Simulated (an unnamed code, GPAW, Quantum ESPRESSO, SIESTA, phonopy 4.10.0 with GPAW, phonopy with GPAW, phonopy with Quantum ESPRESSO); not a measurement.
# H (I4/mmm): bases and programs for finite displacements, part 2 of 2

Wanted: supercells of H (I4/mmm) of one size, with several sources of forces.

Quantum ESPRESSO 7.5; DFT LDA, scalar-relativistic, plane waves, PseudoDojo norm-conserving pseudopotentials (first level; the others are named where they enter).

So far, highest frequency (cm⁻¹): step 5 (force constants by phonopy, Quantum ESPRESSO LDA (own cell)) 4134.

## 9. Force constants by phonopy, GPAW LDA dzp

Input file phonons.py:

```python
import numpy as np
import phonopy

ph = phonopy.load('phonopy_disp.yaml', produce_fc=False, is_nac=False)
f = np.load('forces.npy')
ph.forces = f - f.mean(axis=1, keepdims=True)
ph.produce_force_constants()
ph.symmetrize_force_constants()
ph.run_mesh([2, 2, 2], is_gamma_center=True)
for q, w, x in zip(ph.mesh.qpoints, ph.mesh.weights, ph.mesh.frequencies):
    print('q', np.round(q, 4), 'weight', w, 'THz', np.round(x, 3))
ph.run_mesh([15, 15, 15], is_gamma_center=True)
ph.run_thermal_properties(temperatures=[100, 300], cutoff_frequency=0.05)
for t, F, S, C in zip(*ph.thermal_properties.thermal_properties):
    print(f'T {t:.0f} K  F {F:.3f} kJ/mol  S {S:.3f} J/K/mol  Cv {C:.3f} J/K/mol')
```

Started as:

```bash
> python phonons.py
```

Worked out from the results:

- share of modes beyond 3i cm⁻¹ on the dense interpolated mesh: 0.3253
- lowest frequency on the path: -298.3 cm⁻¹
- highest optical zone-centre mode (no LO-TO term): 4007 cm⁻¹
- lowest optical zone-centre mode: 224.8 cm⁻¹
- lowest mode on the q mesh (acoustic ones at the zone centre apart): -298.3 cm⁻¹

No LO-TO term; unit eigenvectors of the mass-weighted matrix. Modes at Γ:

```tsv
mode	frequency (cm⁻¹)
1	0.0
2	0.0
3	0.0
4	224.8
5	224.8
6	4007.4
```

Displacements in mode 5 (224.8 cm⁻¹), the largest set to 1:
```
H1   1.00 -0.76  0.00
H2  -1.00  0.76  0.00
```

Displacements in mode 6 (4007.4 cm⁻¹), the largest set to 1:
```
H1   0.00  0.00  1.00
H2   0.00  0.00 -1.00
```

Frequencies (cm⁻¹) at each irreducible wavevector; negative means imaginary. Frequencies by wavevector:

```tsv
q (fractions)	star	mode 1	mode 2	mode 3	mode 4	mode 5	mode 6
0 0 0	1	0	0	0	224.8	224.8	4007
-0.5 0 0	4	-255	-48.52	123.3	264.2	288.9	4034
0.5 -0.5 0	2	-298.3	-245.5	239.4	282.4	338.4	4035
-0.5 -0.5 0.5	1	-267.1	-267.1	-148.9	204.9	204.9	4067
```

Phonopy, no LO-TO term. Phonon branches along the path, in cm⁻¹:

```tsv
point	branch 1	branch 2	branch 3	branch 4	branch 5	branch 6
Γ	0	0	0	225	225	4007
halfway	-199	-99	169	200	287	4021
X	-298	-246	239	282	338	4035
halfway	-270	-242	211	306	344	4034
P	-293	40	40	339	339	4032
halfway	-275	35	108	302	310	4033
N	-255	-48	123	264	289	4034
halfway	-184	56	169	182	265	4021
Γ	0	0	0	225	225	4007
halfway	-195	-136	-136	254	254	4035
M	-267	-267	-149	205	205	4067
halfway	-267	-248	-153	201	217	4065
S	-264	-209	-132	189	242	4059
jump to S0	-264	-209	-132	189	242	4059
halfway	-179	-126	109	237	250	4025
Γ	0	0	0	225	225	4007
jump to X	-298	-246	239	282	338	4035
halfway	-293	-234	234	271	291	4040
R	-282	-207	126	221	243	4052
jump to G	-282	-207	126	221	243	4052
halfway	-271	-226	-153	210	216	4063
M	-267	-267	-149	205	205	4067
```

The thermal lines of the log leave the imaginary modes out and are not taken as results.

The highest mode goes from 4134 cm⁻¹ in the first level to 4067 cm⁻¹ in the same cell.

## 10. The two compared: Quantum ESPRESSO LDA PseudoDojo 62 (own cell) and GPAW LDA dzp

Modes are matched by rank at each shared wavevector, so modes of unlike symmetry can be paired where their order differs.

Worked out from the results:

```yaml
root_mean_square_difference: 166.0 cm⁻¹
largest_difference: 507.7 cm⁻¹
root_mean_square_difference_on_the_path: 160.4 cm⁻¹
largest_difference_on_the_path: 507.8 cm⁻¹
```

The 12 of 21 modes that differ most. Frequencies side by side:

```tsv
q (reciprocal lattice)	mode	Quantum ESPRESSO LDA PseudoDojo 62 (own cell) (cm⁻¹)	GPAW LDA dzp (cm⁻¹)
0 0 0	6	4076	4007
-0.5 0 0	1	-104.6	-255
-0.5 0 0	2	193	-48.52
-0.5 0 0	3	196.3	123.3
-0.5 0 0	6	4101	4034
0.5 -0.5 0	1	-244.7	-298.3
0.5 -0.5 0	2	262.3	-245.5
0.5 -0.5 0	6	4101	4035
-0.5 -0.5 0.5	3	272.5	-148.9
-0.5 -0.5 0.5	4	272.5	204.9
-0.5 -0.5 0.5	5	344.6	204.9
-0.5 -0.5 0.5	6	4134	4067
```

Lines: Quantum ESPRESSO LDA PseudoDojo 62 (own cell). The phonon branches at the labelled points (cm⁻¹):

```tsv
point	branch 1	branch 2	branch 3	branch 4	branch 5	branch 6
Γ	0	0	0	172	172	4076
halfway	-129	186	196	236	241	4088
X	-245	262	272	294	333	4101
halfway	-193	222	273	320	340	4100
P	100	100	273	341	341	4098
halfway	-21	151	242	301	337	4100
N	-105	193	196	251	338	4101
halfway	21	118	166	219	246	4088
Γ	0	0	0	172	172	4076
halfway	-130	-130	244	255	255	4103
M	-232	-232	272	272	345	4134
halfway	-233	-212	268	280	340	4132
S	-233	-146	256	296	328	4126
S0	-233	-146	256	296	328	4126
halfway	-135	161	182	240	260	4093
Γ	0	0	0	172	172	4076
X	-245	262	272	294	333	4101
halfway	-243	247	264	289	324	4106
R	-238	92	268	302	316	4119
G	-238	92	268	302	316	4119
halfway	-234	-190	271	281	336	4130
M	-232	-232	272	272	345	4134
```

The same for GPAW LDA dzp:

```tsv
point	branch 1	branch 2	branch 3	branch 4	branch 5	branch 6
Γ	0	0	0	225	225	4007
X	-298	-246	239	282	338	4035
P	-293	40	40	339	339	4032
N	-255	-48	123	264	289	4034
Γ	0	0	0	225	225	4007
M	-267	-267	-149	205	205	4067
S	-264	-209	-132	189	242	4059
S0	-264	-209	-132	189	242	4059
Γ	0	0	0	225	225	4007
X	-298	-246	239	282	338	4035
R	-282	-207	126	221	243	4052
G	-282	-207	126	221	243	4052
M	-267	-267	-149	205	205	4067
```

Differences on the mesh leave out the acoustic modes at Γ and count each listed wavevector once.

The largest difference on the solved modes is 507.7 cm⁻¹, 12 % of the first level's highest frequency, between 262 and 245i cm⁻¹ as paired by rank.

## 11. The ladder

Results are set side by side.

No LO-TO term in any row. Ladder, by row:

```tsv
level	volume (Å³/atom)	highest (cm⁻¹)	mean of the real modes (cm⁻¹)	deepest imaginary point, path included (cm⁻¹; 0: none)	zero-point energy (eV/cell)	supercell
Quantum ESPRESSO LDA PseudoDojo 62 (own cell)	7.607	4134	1010	-244.7	–	2x2x2
GPAW LDA dzp	7.607	4067	1163	-298.3	–	2x2x2
```

The highest mode spans 4067.0 to 4134.4 cm⁻¹ over the rows.

## 12. What came out

```json
{
  "space group after relaxation": "I4/mmm",
  "highest optical zone-centre mode (no LO-TO term) (first level)": "4076 cm⁻¹",
  "lowest mode on the q mesh (acoustic ones at the zone centre apart) (first level)": "-244.7 cm⁻¹",
  "highest frequency, Quantum ESPRESSO LDA PseudoDojo 62 (own cell)": "4134 cm⁻¹",
  "highest frequency, GPAW LDA dzp": "4067 cm⁻¹"
}
```

In the first level's cell, GPAW LDA dzp misses Quantum ESPRESSO LDA PseudoDojo 62 by 4.0 % of its highest frequency (root mean square). With Quantum ESPRESSO LDA, H is unstable, with a mode at 245i cm⁻¹, and its spectrum reaches 4134 cm⁻¹. Imaginary modes count as negative numbers here; near zero a small change of the force constants moves a frequency far, so these shares overstate differences in soft modes and another measure could rank the levels otherwise. Where modes are paired by rank, a crossing of modes can hide larger changes than these shares show. The relaxed volume lies over 12 % from the listed cell, so the listed entry may be faulty or another phase. No phonons were obtained from SIESTA LDA SZ. These are harmonic frequencies at zero temperature: anharmonic shifts and linewidths and thermal expansion are left out. The unnamed code's run uses PAW files made for PBE under another functional. The q mesh stands for a supercell only 5.5 Å across, so branches between the solved wavevectors are rough. The structure comes from a database and need not be the phase that is stable at ambient conditions.

Simulated data, not a measurement (program: phonopy 4.10.0 with GPAW).

Wall times in the study that this comes from, which may hold more runs than are used here (LDA, H), on shared hosts:

| program | run | atoms | k-mesh | cutoff | basis | supercell | hardware | wall time |
| --- | --- | --- | --- | --- | --- | --- | --- | --- |
| unnamed code | SCF | 2 | 8×8×8 | 420 eV | – | – | 4 threads of Intel Xeon Platinum 8259CL at 2.50GHz (Skylake/Cascade Lake) | 0.37 s |

[Host names and launcher messages were left out of these logs when they were recorded.]

[Logs are printed without paths, hosts, clocks, repeated set-up lines and the standing remarks that a program may print on its own settings, such as how far it seeks lower states.]

[Hosts, paths, dates, database ids (printed as entryN), source tags and the programs' standing remarks are cut or masked in the printed files.]
